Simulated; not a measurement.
# LaCuSeO (P4/nmm): the dielectric response by several routes, part 2 of 2

How strongly does LaCuSeO (P4/nmm) screen? Routes: perturbation theory, a sum over states and the RPA step of G0W0.

Linear response on r2SCAN, plane waves, PAW. Known limits of the many-body steps: not at the basis limit; f levels unsure; d shell near the gap, gap tends to lie low; no spin-orbit coupling; coarse k mesh.

So far. Step 2 (Response to a homogeneous field): One over ε∞ averages 0.14, under the quarter of exact exchange in PBE0, which by this rule of thumb may open the gap too far. Step 3 (Independent-particle spectrum): The sum gives ε∞ = 7.62 and 7.00 without local fields.

In doubt: one-shot GW on d or f shells is unsure (step 4), so the values of those runs are not to be relied on.

## (3) Independent-particle spectrum (continued)

Level of this step: independent-particle optics on r2SCAN, plane waves, PAW; PAW set soft_1.

The loss function has structure finer than the step of the table below, so its rows give means over 1 eV, whole bins alone (the curve runs from 0 to 25 eV). Peaks (eV: height): xx=yy 14.3: 1.51, 17.4: 0.733; zz 14.3: 1.27, 21.0: 0.746.

Independent particles, no local fields, Gaussian width 0.2 eV. The loss function by photon energy; means over each step:

```tsv
photon energy (eV)	xx=yy	zz
1	0	0
2	0.00676	5.7e-4
3	0.0363	0.0280
4	0.107	0.0966
5	0.0777	0.0591
6	0.0664	0.0806
7	0.118	0.156
8	0.176	0.183
9	0.186	0.247
10	0.193	0.229
11	0.233	0.312
12	0.388	0.444
13	0.720	0.758
14	1.25	1.10
15	1.31	1.05
16	0.926	0.779
17	0.631	0.535
18	0.518	0.383
19	0.468	0.416
20	0.555	0.510
21	0.538	0.641
22	0.561	0.594
23	0.704	0.594
24	0.843	1.07
```

Independent particles, no local fields, Gaussian width 0.2 eV. The ε₁ by photon energy:

```tsv
photon energy (eV)	xx=yy	zz
0.0	7.56	6.94
0.5	7.65	7.00
1.0	7.92	7.20
1.5	8.51	7.58
2.0	10.0	8.31
2.5	11.1	9.97
3.0	10.3	12.9
3.5	8.56	6.96
4.0	3.99	4.64
4.5	4.14	5.26
5.0	6.28	7.64
5.5	7.40	10.4
6.0	7.57	2.09
6.5	3.27	0.254
7.0	-0.698	0.317
7.5	-0.259	0.240
8.0	0.108	0.392
8.5	-0.107	-1.20
9.0	-0.224	0.539
9.5	-1.11	0.0823
10.0	-1.68	-1.30
10.5	-2.32	-1.18
11.0	-2.20	-1.00
11.5	-1.69	-1.28
12.0	-1.37	-1.09
12.5	-0.855	-0.639
13.0	-0.697	-0.416
13.5	-0.389	-0.24
14.0	-0.251	-0.125
14.5	0.0499	0.182
15.0	0.270	0.387
15.5	0.394	0.510
16.0	0.544	0.595
16.5	0.612	0.771
17.0	0.974	1.06
17.5	0.708	0.897
18.0	0.980	1.31
18.5	1.18	1.79
19.0	1.00	0.885
19.5	0.939	0.698
20.0	0.625	0.623
20.5	0.813	0.535
21.0	0.714	0.229
21.5	0.523	0.314
22.0	0.497	0.654
22.5	-0.0613	0.223
23.0	0.0143	-0.647
23.5	-0.113	-0.379
24.0	-0.390	-0.273
24.5	-0.277	-0.160
25.0	-0.196	-0.128
```

## (4) RPA screening from the G0W0 run

Now the one-shot GW correction: screening in the RPA, then the self-energy of the levels asked for. This step takes PAW set soft_1 files.

This step: G0W0 on r2SCAN, plane waves, PAW; PAW set soft_1.

The input, input.yaml:

```yaml
crystal:
  lattice:
    - [4.06712, 0.0, 0.0]
    - [0.0, 4.06712, 0.0]
    - [0.0, 0.0, 8.7975]
  atoms:
    - { symbol: La, position: [0.5, 0.0, 0.1398] }
    - { symbol: La, position: [0.0, 0.5, 0.8602] }
    - { symbol: Cu, position: [0.5, 0.5, 0.5] }
    - { symbol: Cu, position: [0.0, 0.0, 0.5] }
    - { symbol: Se, position: [0.5, 0.0, 0.6698] }
    - { symbol: Se, position: [0.0, 0.5, 0.3302] }
    - { symbol: O, position: [0.5, 0.5, 0.0] }
    - { symbol: O, position: [0.0, 0.0, 0.0] }
kpoints:
  mp_grid: { grid: [4, 4, 2] }
hamiltonian:
  xc: r2scan
  pseudopotentials: { kind: paw, paw: { folder: soft_1 } }
scf:
  occupations: { method: fixed }
gw:
  n_empty_bands: 934
  ecut_chi: 200.0
  qp_bands: [v2, c2]
  qp_kpoints: band_edges
  screening: { model: contour_deformation }
```

Launch:

```console
> dft run input.yaml --threads 2 --pin off --max-ram 92160MiB --backend cuda --events-out ev --progress --plain --runs-dir out --devices 1 --max-vram 13GiB
```

Numbers of over 12 decimals in the logs are rounded to 6 here.

Log:

```text
GPUs: using 1 of 1 available (devices: 1).
[...]
GPU FFT provider: cuFFT
GPU libraries: cuBLAS 13.8.2, cuFFT 12.4.0, cuSOLVER 12.3.4
Crystal: 8 atoms, lattice volume = 145.524 Å³
Basis set: ecut = 500 eV, 3729 PW (Γ), exchange–correlation on 120×120×288 points (64 copies of the dense FFT grid, shifted against one another)
Bands: 63, of which v1, the nominal top of the filled ones, is band 52 counted from 1 (51 counted from 0)
[...]
1    54     13.9681   -14.6991    -5.3467   -21.4659  0.7599    15.4350    15.3883  root
[...]
11    51     10.4375   -45.5078     8.3273   -37.1319  0.6656    10.3888    10.3889  root
    11    52     10.4375   -45.5078     8.3273   -37.1319  0.6656    10.3888    10.3889  root
    11    53     14.5204   -14.2397    -5.0595   -20.4065  0.7610    15.6556    15.6277  root
    11    54     14.5204   -14.2397    -5.0595   -20.4065  0.7610    15.6556    15.6277  root
[key lines of the parts left out:]
SCF converged after 12 iterations
Free energy (F): -37898.241108 eV
Fermi energy:    11.608830 eV
```

The job ended after 2.9 min (1 × NVIDIA H100 80GB HBM3 (shared by 6 runs) with 2 threads of AMD EPYC 7R13 (Zen 3), shared host; peak memory 3.9 GiB; 4.9 min of CPU time).

Numbers from this step:

```
bands summed                                 : 986
RPA ε∞ on this mesh (eigenvalues)            : 5.999, 7.576, 7.576
plane waves in the screening matrix          : 945
G0W0 gap on the mesh                         : 2.360 eV
k of the valence top                         : 0, 0, 0
k of the conduction bottom                   : 0, 0, 0
starting gap on the mesh                     : 1.890 eV
least direct G0W0 gap on the computed points : 2.360 eV
```

The gap on the mesh goes from 1.89 eV to 2.36 eV, a correction of +0.47 eV, though a band edge has moved to another state.

Mean over the mesh in bins of 0.25 1/Å. Table of static inverse dielectric function, diagonal by length of q+G:

```tsv
length of q+G (Å⁻¹)	static inverse dielectric function, diagonal
0.36	0.193
0.50	0.207
1.02	0.335
1.24	0.392
1.51	0.465
2.00	0.593
2.25	0.648
2.49	0.696
3.00	0.777
3.25	0.809
3.51	0.839
4.00	0.883
4.25	0.901
4.49	0.915
5.01	0.939
5.25	0.948
5.50	0.956
6.00	0.968
6.25	0.974
6.51	0.978
7.00	0.985
7.18	0.987
```

## (5) The values together

Times are wall times on 1 × NVIDIA H100 80GB HBM3 (shared by 6 runs) with 2 threads of AMD EPYC 7R13 (Zen 3), shared host, good to a factor of about two.

```tsv
method	mesh	ε∞, low	middle	high	mean	time
perturbation theory (local fields and xc kernel)	6×6×4 (response on 256 points)	6.43	7.47	7.47	7.13	2.1 min
sum over states (no local fields)	6×6×4	7.00	7.62	7.62	7.41	88 s
RPA with local fields, on the GW mesh	4×4×2	6.00	7.58	7.58	7.05	2.9 min
```

## (6) Summary of results

```json
{"perturbation theory (local fields and xc kernel)": "6.43, 7.47, 7.47", "sum over states (no local fields)": "7.00, 7.62, 7.62", "RPA with local fields, on the GW mesh": "6.00, 7.58, 7.58"}
```

**Reading.** Mean Born effective charge: La1 4.71, Cu3 0.86, Se5 -2.27, O7 -3.30 e. The most distinct maxima of the ε₂ (xx=yy) lie at 3.5 and 6.5 eV, the highest at 6.5 eV. Distinct peaks of the loss function (xx=yy) stand at 14.3 and 17.4 eV; the one at 14.3 eV is strongest. The sum without local fields gives 7.41 in the mean against 7.13 by perturbation theory; local fields lower ε∞ and the xc kernel gives part of it back, though the sum also carries the error of its own mesh. The RPA values on the 4×4×2 mesh average 0.99 times those of perturbation theory (means 7.05 and 7.13, which can hide unlike anisotropies). Without the xc kernel RPA should lie a little lower, and the mean does, by little. r2SCAN usually puts the gap too low, which tends to raise ε∞. Ions are clamped, so the lattice part of the static constant is not in these numbers.

[Paths, hosts, dates, memory and timing lines, banners, echoed tables and standing remarks are left out of the program output.]

[Logs are printed without paths, hosts, clocks, repeated set-up lines and the standing remarks that a program may print on its own settings, such as how far it seeks lower states.]

[Runs of the session that timed out or met a known fault of the program may be left out.]

[Cells called generated may have been cut or substituted from an entry of the Crystallography Open Database or the Materials Project.]

[Hosts, paths, dates, database ids (printed as entryN), source tags and the programs' standing remarks are cut or masked in the printed files.]
